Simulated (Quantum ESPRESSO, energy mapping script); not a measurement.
# Spin model of VCl2O monolayer from collinear orders

Aim: the exchange couplings of VCl2O monolayer from the energies of a few collinear orders, and the ordering temperature that they give.

Calculated with Quantum ESPRESSO 7.5; LDA with U = 4 eV on V d, ortho-atomic projectors; plane waves, U on orthogonalised atomic orbitals unless named otherwise, collinear spin, no spin–orbit coupling.

## 1. Starting point

The cell holds 4 atoms: 1 V, 2 Cl and 1 O. Its edges and angles: a = 3.642 Å, b = 3.518 Å, c = 18.329 Å, α = 90.0°, β = 90.0°, γ = 90.0°. It derives from VCl2O. one layer cut from the bulk crystal, unrelaxed, 15 A of vacuum. Vacuum lies along c.

The cell comes from a database of computed structures, and need not be the one that the compound takes in experiment.

The U corrects the self-interaction that lets semilocal functionals spread d and f electrons too far. Its value here is typed, not computed. These runs use Quantum ESPRESSO.

## 2. Parallel start in cell A (8 atoms)

Each cell gets its own parallel run on the same mesh, so that most of the mesh error cancels in the differences.

The potential files are GBRV's for LDA; pw.x takes the functional from them.

pw.in reads:

```
&control
  calculation = 'scf'
  prefix = 'pw'
  outdir = './tmp/'
  pseudo_dir = './pseudo/'
  verbosity = 'low'
/
&system
  ibrav = 0
  nat = 8
  ntyp = 3
  ecutwfc = 45
  ecutrho = 360
  nbnd = 48
  occupations = 'smearing'
  smearing = 'fd'
  degauss = 0.00367493
  nspin = 2
  starting_magnetization(1) = 0.1538
/
&electrons
  conv_thr = 2.0e-08
  electron_maxstep = 120
  mixing_beta = 0.3
  mixing_mode = 'plain'
/
ATOMIC_SPECIES
  V 50.9415 V.upf
  Cl 35.4500 Cl.upf
  O 15.9990 O.upf
CELL_PARAMETERS angstrom
  3.64216000 3.51788800 0.00000000
  0.00000000 7.03577600 0.00000000
  0.00000000 0.00000000 18.32939500
ATOMIC_POSITIONS crystal
  V 0.50000000 0.75000000 0.50000000
  V 0.50000000 0.25000000 0.50000000
  Cl 0.50000000 0.00000000 0.40917900
  Cl 0.50000000 0.50000000 0.40917900
  Cl 0.50000000 0.00000000 0.59082100
  Cl 0.50000000 0.50000000 0.59082100
  O 0.00000000 0.00000000 0.50000000
  O 0.00000000 0.50000000 0.50000000
K_POINTS automatic
  7 7 1 0 0 0
HUBBARD {ortho-atomic}
U V-3d 4
```

Run with:

```
$ OMP_NUM_THREADS=1 mpirun -n 4 pw.x -nk 4 -in pw.in > pw.out
```

The program printed:

```text
Program PWSCF v.7.5 starts
[...]
unit-cell volume          =    3169.6825 (a.u.)^3
     number of atoms/cell      =            8
[...]
number of electrons       =        66.00
     number of Kohn-Sham states=           48
     kinetic-energy cutoff     =      45.0000  Ry
     charge density cutoff     =     360.0000  Ry
     scf convergence threshold =      2.0E-08
[...]
Exchange-correlation= SLA  PZ   NOGX NOGC
[...]
Hubbard projectors: ortho-atomic
     Hubbard parameters of DFT+U (Dudarev formulation) in eV:
[...]
atomic species   magnetization
[...]
8 Sym. Ops., with inversion, found
[...]
number of k points=    16  Fermi-Dirac smearing, width (Ry)=  0.0037
[...]
Number of occupied Hubbard levels =    6.0000
     Atomic wfc used for Hubbard projectors are orthogonalized
[...]
iteration #  1     ecut=    45.00 Ry     beta= 0.30
[...]
Number of occupied Hubbard levels =    4.8997
[...]
total energy              =    -487.34421447 Ry
     estimated scf accuracy    <       2.19438936 Ry
     total magnetization       =     2.00 Bohr mag/cell
     absolute magnetization    =     3.44 Bohr mag/cell
     iteration #  2     ecut=    45.00 Ry     beta= 0.30
[...]
total energy              =    -487.66937797 Ry
     estimated scf accuracy    <       1.62000601 Ry
     total magnetization       =     2.17 Bohr mag/cell
     absolute magnetization    =     5.29 Bohr mag/cell
     iteration #  3     ecut=    45.00 Ry     beta= 0.30
[...]
total energy              =    -487.92692953 Ry
     estimated scf accuracy    <       0.27930883 Ry
     total magnetization       =     2.00 Bohr mag/cell
     absolute magnetization    =     3.52 Bohr mag/cell
     iteration #  4     ecut=    45.00 Ry     beta= 0.30
[...]
total energy              =    -487.95976229 Ry
     estimated scf accuracy    <       0.10120124 Ry
     total magnetization       =     2.00 Bohr mag/cell
     absolute magnetization    =     3.74 Bohr mag/cell
     iteration #  5     ecut=    45.00 Ry     beta= 0.30
[...]
total energy              =    -487.96572503 Ry
     estimated scf accuracy    <       0.05246488 Ry
     total magnetization       =     2.00 Bohr mag/cell
     absolute magnetization    =     3.86 Bohr mag/cell
     iteration #  6     ecut=    45.00 Ry     beta= 0.30
[...]
total energy              =    -487.97601569 Ry
     estimated scf accuracy    <       0.00887705 Ry
     total magnetization       =     2.00 Bohr mag/cell
     absolute magnetization    =     3.52 Bohr mag/cell
     iteration #  7     ecut=    45.00 Ry     beta= 0.30
[...]
total energy              =    -487.97676690 Ry
     estimated scf accuracy    <       0.00127542 Ry
     total magnetization       =     2.00 Bohr mag/cell
     absolute magnetization    =     3.43 Bohr mag/cell
     iteration #  8     ecut=    45.00 Ry     beta= 0.30
[...]
total energy              =    -487.97691642 Ry
     estimated scf accuracy    <       0.00089252 Ry
     total magnetization       =     2.00 Bohr mag/cell
     absolute magnetization    =     3.42 Bohr mag/cell
     iteration #  9     ecut=    45.00 Ry     beta= 0.30
[...]
total energy              =    -487.97733983 Ry
     estimated scf accuracy    <       0.00013437 Ry
     total magnetization       =     2.00 Bohr mag/cell
     absolute magnetization    =     3.28 Bohr mag/cell
     iteration # 10     ecut=    45.00 Ry     beta= 0.30
[...]
total energy              =    -487.97737826 Ry
     estimated scf accuracy    <       0.00011909 Ry
     total magnetization       =     2.00 Bohr mag/cell
     absolute magnetization    =     3.25 Bohr mag/cell
     iteration # 11     ecut=    45.00 Ry     beta= 0.30
[...]
total energy              =    -487.97740651 Ry
     estimated scf accuracy    <       0.00003758 Ry
     total magnetization       =     2.00 Bohr mag/cell
     absolute magnetization    =     3.22 Bohr mag/cell
     iteration # 12     ecut=    45.00 Ry     beta= 0.30
[...]
total energy              =    -487.97746092 Ry
     estimated scf accuracy    <       0.00001123 Ry
     total magnetization       =     2.00 Bohr mag/cell
     absolute magnetization    =     3.15 Bohr mag/cell
     iteration # 13     ecut=    45.00 Ry     beta= 0.30
[...]
total energy              =    -487.97746348 Ry
     estimated scf accuracy    <       0.00000365 Ry
     total magnetization       =     2.00 Bohr mag/cell
     absolute magnetization    =     3.14 Bohr mag/cell
     iteration # 14     ecut=    45.00 Ry     beta= 0.30
[...]
total energy              =    -487.97746412 Ry
     estimated scf accuracy    <       0.00000077 Ry
[...]
SPIN  1
     eigenvalues:
       0.287  0.295  0.336  0.379  0.993
     eigenvectors (columns):
      -0.000 -0.000  0.000 -0.491 -0.871
      -1.000  0.000 -0.000  0.000 -0.000
      -0.000 -0.000  1.000  0.000 -0.000
       0.000  0.000 -0.000  0.871 -0.491
       0.000  1.000  0.000 -0.000  0.000
     occupation matrix ns (before diag.):
       0.845 -0.000 -0.000  0.263  0.000
      -0.000  0.287 -0.000  0.000  0.000
      -0.000 -0.000  0.336  0.000  0.000
       0.263  0.000  0.000  0.527 -0.000
[...]
SPIN  2
     eigenvalues:
[...]
eigenvectors (columns):
[...]
occupation matrix ns (before diag.):
[...]
------------------------ ATOM    2 ------------------------
     Tr[ns(  2)] (up, down, total) =   2.29064  1.00464  3.29528
     Atomic magnetic moment for atom   2 =   1.28600
     SPIN  1
     eigenvalues:
[...]
eigenvectors (columns):
[...]
occupation matrix ns (before diag.):
[...]
SPIN  2
     eigenvalues:
[...]
eigenvectors (columns):
[...]
occupation matrix ns (before diag.):
       0.115 -0.000 -0.000 -0.111  0.000
      -0.000  0.185 -0.000  0.000  0.000
      -0.000 -0.000  0.256  0.000  0.000
      -0.111  0.000  0.000  0.259 -0.000
       0.000  0.000  0.000 -0.000  0.189
     Number of occupied Hubbard levels =    6.5906
 ------ SPIN UP ------------
          k = 0.0000 0.0000 0.0000 ( 16193 PWs)   bands (ev):
   -68.8001 -68.7980 -43.1604 -43.1157 -42.8198 -42.8075 -42.7993 -42.7920
   -20.8622 -19.7427 -17.7922 -17.5028 -17.3181 -17.2137  -9.6481  -8.2771
    -8.1544  -7.9416  -6.9392  -6.7102  -6.6002  -6.4978  -6.3566  -6.0581
    -6.0486  -6.0044  -5.5462  -5.4765  -5.3377  -5.0670  -4.8524  -4.5392
    -4.3246  -4.2414  -3.1352  -2.4673  -1.2639  -1.1132  -1.0196  -0.9474
    -0.8310   0.7597   2.6598   3.0897   3.5115   4.1153   4.4390   4.8337
          k =-0.0993 0.1028 0.0000 ( 16142 PWs)   bands (ev):
   -68.7999 -68.7981 -43.1582 -43.1179 -42.8184 -42.8071 -42.7997 -42.7934
   -20.8113 -19.8026 -17.7744 -17.4871 -17.3507 -17.2265  -9.5013  -8.2299
    -8.0592  -7.8702  -7.0867  -6.6845  -6.6812  -6.6390  -6.5283  -6.1900
    -6.1271  -5.9558  -5.5018  -5.4138  -5.2336  -5.2175  -4.5583  -4.5453
[...]
k =-0.1986 0.2056 0.0000 ( 16135 PWs)   bands (ev):
[...]
k =-0.2979 0.3084 0.0000 ( 16160 PWs)   bands (ev):
[...]
k = 0.1986 0.0000 0.0000 ( 16173 PWs)   bands (ev):
[...]
k = 0.0000 0.2056 0.0000 ( 16162 PWs)   bands (ev):
[...]
k =-0.0993 0.3084 0.0000 ( 16148 PWs)   bands (ev):
[...]
k = 0.4965-0.3084 0.0000 ( 16167 PWs)   bands (ev):
[...]
k = 0.3972-0.2056 0.0000 ( 16163 PWs)   bands (ev):
[...]
k = 0.2979-0.1028 0.0000 ( 16170 PWs)   bands (ev):
[...]
k = 0.3972 0.0000 0.0000 ( 16125 PWs)   bands (ev):
[...]
k = 0.6951-0.3084 0.0000 ( 16150 PWs)   bands (ev):
[...]
k = 0.5958-0.2056 0.0000 ( 16155 PWs)   bands (ev):
[...]
k = 0.4965-0.1028 0.0000 ( 16153 PWs)   bands (ev):
[...]
k = 0.5958 0.0000 0.0000 ( 16170 PWs)   bands (ev):
[...]
k = 0.6951-0.1028 0.0000 ( 16156 PWs)   bands (ev):
[...]
------ SPIN DOWN ----------
          k = 0.0000 0.0000 0.0000 ( 16193 PWs)   bands (ev):
[...]
k =-0.0993 0.1028 0.0000 ( 16142 PWs)   bands (ev):
[...]
k =-0.1986 0.2056 0.0000 ( 16135 PWs)   bands (ev):
[...]
k =-0.2979 0.3084 0.0000 ( 16160 PWs)   bands (ev):
[...]
k = 0.1986 0.0000 0.0000 ( 16173 PWs)   bands (ev):
[...]
k = 0.0000 0.2056 0.0000 ( 16162 PWs)   bands (ev):
[...]
k =-0.0993 0.3084 0.0000 ( 16148 PWs)   bands (ev):
[...]
k = 0.4965-0.3084 0.0000 ( 16167 PWs)   bands (ev):
[...]
k = 0.3972-0.2056 0.0000 ( 16163 PWs)   bands (ev):
[...]
k = 0.2979-0.1028 0.0000 ( 16170 PWs)   bands (ev):
[...]
k = 0.3972 0.0000 0.0000 ( 16125 PWs)   bands (ev):
[...]
k = 0.6951-0.3084 0.0000 ( 16150 PWs)   bands (ev):
[...]
k = 0.5958-0.2056 0.0000 ( 16155 PWs)   bands (ev):
[...]
k = 0.4965-0.1028 0.0000 ( 16153 PWs)   bands (ev):
[...]
k = 0.5958 0.0000 0.0000 ( 16170 PWs)   bands (ev):
[...]
k = 0.6951-0.1028 0.0000 ( 16156 PWs)   bands (ev):
[...]
-20.8932 -20.0536 -17.7519 -17.5488 -17.3854 -17.3449  -9.4590  -7.6865
    -7.6282  -7.5113  -7.3271  -7.0962  -6.7077  -6.2311  -6.2171  -5.9708
    -5.8921  -5.3288  -5.1926  -4.9836  -4.9269  -4.7856  -4.6683  -4.3724
    -1.9858  -1.5753  -0.9054  -0.6990  -0.2709  -0.1856   0.0434   0.0473
     0.0867   1.5126   4.3754   4.5821   4.9090   5.1148   5.2966   5.4564
     the Fermi energy is    -3.6295 ev
!    total energy              =    -487.97746490 Ry
     estimated scf accuracy    <          9.8E-09 Ry
     smearing contrib. (-TS)   =      -0.00000061 Ry
     internal energy E=F+TS    =    -487.97746429 Ry
     The total energy is F=E-TS. E is the sum of the following terms:
     one-electron contribution =   -2309.95329226 Ry
     hartree contribution      =    1156.59416669 Ry
     xc contribution           =     -90.11600227 Ry
     ewald contribution        =     755.01493484 Ry
     Hubbard energy            =       0.48272871 Ry
     total magnetization       =     2.00 Bohr mag/cell
     absolute magnetization    =     3.13 Bohr mag/cell
     convergence has been achieved in  17 iterations
=------------------------------------------------------------------------------=
   JOB DONE.
=------------------------------------------------------------------------------=
```

Run time: 3.7 min. Hardware: 4 MPI ranks of Arm Neoverse V2, shared host; peak memory 2.8 GiB; 15 min of CPU time.

Spin moment in the sphere by atom:

```csv
atom,spin moment in the sphere (μB)
V1,0.899
V2,0.899
Cl3,-0.044
Cl4,-0.044
Cl5,-0.044
Cl6,-0.044
O7,-0.150
O8,-0.150
```

The run ends ferromagnetic.

## 3. Compensated +− start in cell A (8 atoms)

This order reverses 2 of the 2 neighbours at 3.52 Å and 2 of the 2 neighbours at 3.64 Å, counted for an average magnetic atom.

Edit pw.in of step 2 so:

```diff
@@ -10,6 +10,6 @@
   nat = 8
-  ntyp = 3
+  ntyp = 4
   ecutwfc = 45
   ecutrho = 360
-  nbnd = 48
+  nbnd = 46
   occupations = 'smearing'
@@ -19,2 +19,3 @@
   starting_magnetization(1) = 0.1538
+  starting_magnetization(2) = -0.1538
 /
@@ -27,3 +28,4 @@
 ATOMIC_SPECIES
-  V 50.9415 V.upf
+  V1 50.9415 V.upf
+  V2 50.9415 V.upf
   Cl 35.4500 Cl.upf
@@ -35,4 +37,4 @@
 ATOMIC_POSITIONS crystal
-  V 0.50000000 0.75000000 0.50000000
-  V 0.50000000 0.25000000 0.50000000
+  V1 0.50000000 0.75000000 0.50000000
+  V2 0.50000000 0.25000000 0.50000000
   Cl 0.50000000 0.00000000 0.40917900
@@ -46,2 +48,3 @@
 HUBBARD {ortho-atomic}
-U V-3d 4
+U V1-3d 4
+U V2-3d 4
```

The program printed:

```text
[banner, memory and clock lines left out]
Program PWSCF v.7.5 starts
[...]
unit-cell volume          =    3169.6825 (a.u.)^3
     number of atoms/cell      =            8
[...]
number of electrons       =        66.00
     number of Kohn-Sham states=           46
     kinetic-energy cutoff     =      45.0000  Ry
     charge density cutoff     =     360.0000  Ry
     scf convergence threshold =      2.0E-08
[...]
Exchange-correlation= SLA  PZ   NOGX NOGC
[...]
Hubbard projectors: ortho-atomic
     Hubbard parameters of DFT+U (Dudarev formulation) in eV:
[...]
atomic species   magnetization
[...]
8 Sym. Ops., with inversion, found ( 4 have fractional translation)
[...]
number of k points=    16  Fermi-Dirac smearing, width (Ry)=  0.0037
[...]
Number of occupied Hubbard levels =    6.0000
     Atomic wfc used for Hubbard projectors are orthogonalized
[...]
iteration #  1     ecut=    45.00 Ry     beta= 0.30
[...]
Number of occupied Hubbard levels =    4.9256
[...]
total energy              =    -487.45994332 Ry
     estimated scf accuracy    <       2.12436059 Ry
     total magnetization       =     0.00 Bohr mag/cell
     absolute magnetization    =     3.10 Bohr mag/cell
     iteration #  2     ecut=    45.00 Ry     beta= 0.30
[...]
total energy              =    -487.82974402 Ry
     estimated scf accuracy    <       0.77271364 Ry
     total magnetization       =     0.00 Bohr mag/cell
     absolute magnetization    =     3.54 Bohr mag/cell
     iteration #  3     ecut=    45.00 Ry     beta= 0.30
[...]
total energy              =    -487.94690660 Ry
     estimated scf accuracy    <       0.16064805 Ry
     total magnetization       =    -0.00 Bohr mag/cell
     absolute magnetization    =     2.89 Bohr mag/cell
[...]
total energy              =    -487.97636912 Ry
[...]
iteration # 16     ecut=    45.00 Ry     beta= 0.30
[...]
total energy              =    -487.97636913 Ry
     estimated scf accuracy    <       0.00000004 Ry
     total magnetization       =    -0.00 Bohr mag/cell
     absolute magnetization    =     2.63 Bohr mag/cell
     iteration # 17     ecut=    45.00 Ry     beta= 0.30
[...]
Magnetic moment per site  (integrated on atomic sphere of radius R)
     atom   1 (R=0.148)  charge=  9.1793  magn=  0.8514
     atom   2 (R=0.148)  charge=  9.1793  magn= -0.8514
[...]
eigenvectors (columns):
[...]
occupation matrix ns (before diag.):
[...]
SPIN  2
     eigenvalues:
[...]
eigenvectors (columns):
[...]
occupation matrix ns (before diag.):
[...]
0.263  0.000  0.000  0.514 -0.000
       0.000  0.000  0.000 -0.000  0.281
     Number of occupied Hubbard levels =    6.5851
 ------ SPIN UP ------------
          k = 0.0000 0.0000 0.0000 ( 16193 PWs)   bands (ev):
   -68.8163 -67.6713 -43.1500 -42.8348 -42.8148 -42.5201 -41.4941 -41.4475
   -20.9593 -19.8687 -17.8046 -17.5208 -17.3361 -17.2245  -9.5852  -8.1028
    -8.0183  -7.5579  -6.8821  -6.6933  -6.5578  -6.4873  -6.3434  -6.1032
[...]
-0.2154   1.0927   2.6851   3.0920   3.5217   4.4593
          k =-0.0993 0.1028 0.0000 ( 16142 PWs)   bands (ev):
[...]
-0.2763   1.0727   2.8524   3.2320   3.6735   4.3280
          k =-0.1986 0.2056 0.0000 ( 16135 PWs)   bands (ev):
[...]
-0.1652   1.0039   3.2685   3.6123   4.0988   4.7280
          k =-0.2979 0.3084 0.0000 ( 16160 PWs)   bands (ev):
[...]
k = 0.1986 0.0000 0.0000 ( 16173 PWs)   bands (ev):
[...]
k = 0.0000 0.2056 0.0000 ( 16162 PWs)   bands (ev):
[...]
k = 0.4965-0.3084 0.0000 ( 16167 PWs)   bands (ev):
[...]
k = 0.3972-0.2056 0.0000 ( 16163 PWs)   bands (ev):
[...]
k = 0.2979-0.1028 0.0000 ( 16170 PWs)   bands (ev):
[...]
------ SPIN DOWN ----------
[...]
k =-0.2979 0.3084 0.0000 ( 16160 PWs)   bands (ev):
[...]
k =-0.0993 0.3084 0.0000 ( 16148 PWs)   bands (ev):
[...]
k = 0.3972 0.0000 0.0000 ( 16125 PWs)   bands (ev):
[...]
k = 0.4965-0.1028 0.0000 ( 16153 PWs)   bands (ev):
[...]
k = 0.5958 0.0000 0.0000 ( 16170 PWs)   bands (ev):
[...]
-0.2282   1.1064   4.3108   4.5901   4.8254   5.2447
          k = 0.6951-0.1028 0.0000 ( 16156 PWs)   bands (ev):
[...]
-5.8948  -5.6081  -5.1918  -5.1152  -5.0186  -4.8165  -4.6881  -4.6581
    -4.3585  -2.6964  -2.2072  -1.1585  -1.1547  -0.4289  -0.3471  -0.3028
    -0.2895   1.2117   4.3638   4.5452   4.9024   5.0197
     the Fermi energy is    -3.4247 ev
!    total energy              =    -487.97636912 Ry
     estimated scf accuracy    <          9.6E-09 Ry
     smearing contrib. (-TS)   =      -0.00000001 Ry
     internal energy E=F+TS    =    -487.97636911 Ry
     The total energy is F=E-TS. E is the sum of the following terms:
     one-electron contribution =   -2309.88208573 Ry
     hartree contribution      =    1156.51030376 Ry
     xc contribution           =     -90.10376931 Ry
     ewald contribution        =     755.01493484 Ry
     Hubbard energy            =       0.48424733 Ry
     total magnetization       =     0.00 Bohr mag/cell
     absolute magnetization    =     2.62 Bohr mag/cell
     convergence has been achieved in  17 iterations
```

Run time: 3.7 min. Hardware: 4 MPI ranks; peak memory 2.8 GiB.

Spin moment in the sphere by atom:

```csv
atom,spin moment in the sphere (μB)
V1,0.851
V2,-0.851
Cl3,0.000
Cl4,0.000
Cl5,0.000
Cl6,0.000
O7,0.000
O8,0.000
```

The run ends antiferromagnetic, 7.45 meV a magnetic atom above the parallel order of its cell, a difference that unlike orbital or electronic states can set, not exchange alone.

## 4. Parallel start in cell B (8 atoms)

The parallel order again, as the reference for this cell.

This run holds the same structure in another cell (a 5.064 → 7.284 Å, b 7.036 → 3.518 Å, γ 46.0 → 90.0°).

pw.in reads:

```
&control
  calculation = 'scf'
  prefix = 'pw'
  outdir = './tmp/'
  pseudo_dir = './pseudo/'
  verbosity = 'low'
/
&system
  ibrav = 0
  nat = 8
  ntyp = 3
  ecutwfc = 45
  ecutrho = 360
  nbnd = 48
  occupations = 'smearing'
  smearing = 'fd'
  degauss = 0.00367493
  nspin = 2
  starting_magnetization(1) = 0.1538
/
&electrons
  conv_thr = 2.0e-08
  electron_maxstep = 120
  mixing_beta = 0.3
  mixing_mode = 'plain'
/
ATOMIC_SPECIES
  V 50.9415 V.upf
  Cl 35.4500 Cl.upf
  O 15.9990 O.upf
CELL_PARAMETERS angstrom
  7.28432000 0.00000000 0.00000000
  0.00000000 3.51788800 0.00000000
  0.00000000 0.00000000 18.32939500
ATOMIC_POSITIONS crystal
  V 0.25000000 0.00000000 0.50000000
  V 0.75000000 0.00000000 0.50000000
  Cl 0.25000000 0.50000000 0.40917900
  Cl 0.75000000 0.50000000 0.40917900
  Cl 0.25000000 0.50000000 0.59082100
  Cl 0.75000000 0.50000000 0.59082100
  O 0.00000000 0.00000000 0.50000000
  O 0.50000000 0.00000000 0.50000000
K_POINTS automatic
  4 7 1 0 0 0
HUBBARD {ortho-atomic}
U V-3d 4
```

The program printed:

```text
[banner, memory and clock lines left out]
Program PWSCF v.7.5 starts
[...]
unit-cell volume          =    3169.6825 (a.u.)^3
     number of atoms/cell      =            8
[...]
number of electrons       =        66.00
     number of Kohn-Sham states=           48
     kinetic-energy cutoff     =      45.0000  Ry
     charge density cutoff     =     360.0000  Ry
[...]
The total energy is F=E-TS. E is the sum of the following terms:
     one-electron contribution =   -2309.95460580 Ry
     hartree contribution      =    1156.59548396 Ry
     xc contribution           =     -90.11597627 Ry
     ewald contribution        =     755.01493484 Ry
     Hubbard energy            =       0.48273085 Ry
     total magnetization       =     2.00 Bohr mag/cell
     absolute magnetization    =     3.13 Bohr mag/cell
     convergence has been achieved in  18 iterations
[key lines of the parts left out:]
!    total energy              =    -487.97743314 Ry
the Fermi energy is    -3.6465 ev
```

The job ended after 2.7 min (4 MPI ranks; peak memory 2.6 GiB).

The run ends ferromagnetic. For each magnetic atom its energy differs from the parallel run of the first cell by 0.22 meV, an error that one common reference would have brought in.

(Continued in part 2 of 2.)

[Logs and program files are shortened in this print: banners, set-up blocks, solver, clock and traceback lines can be left out without a mark of their own.]

[Logs are printed without paths, hosts, clocks, repeated set-up lines and the standing remarks that a program may print on its own settings, such as how far it seeks lower states.]

[Hosts, paths, dates, database ids (printed as entryN), source tags and the programs' standing remarks are cut or masked in the printed files.]

[Where a cell is said to come from a database of computed structures, the database is the Materials Project.]
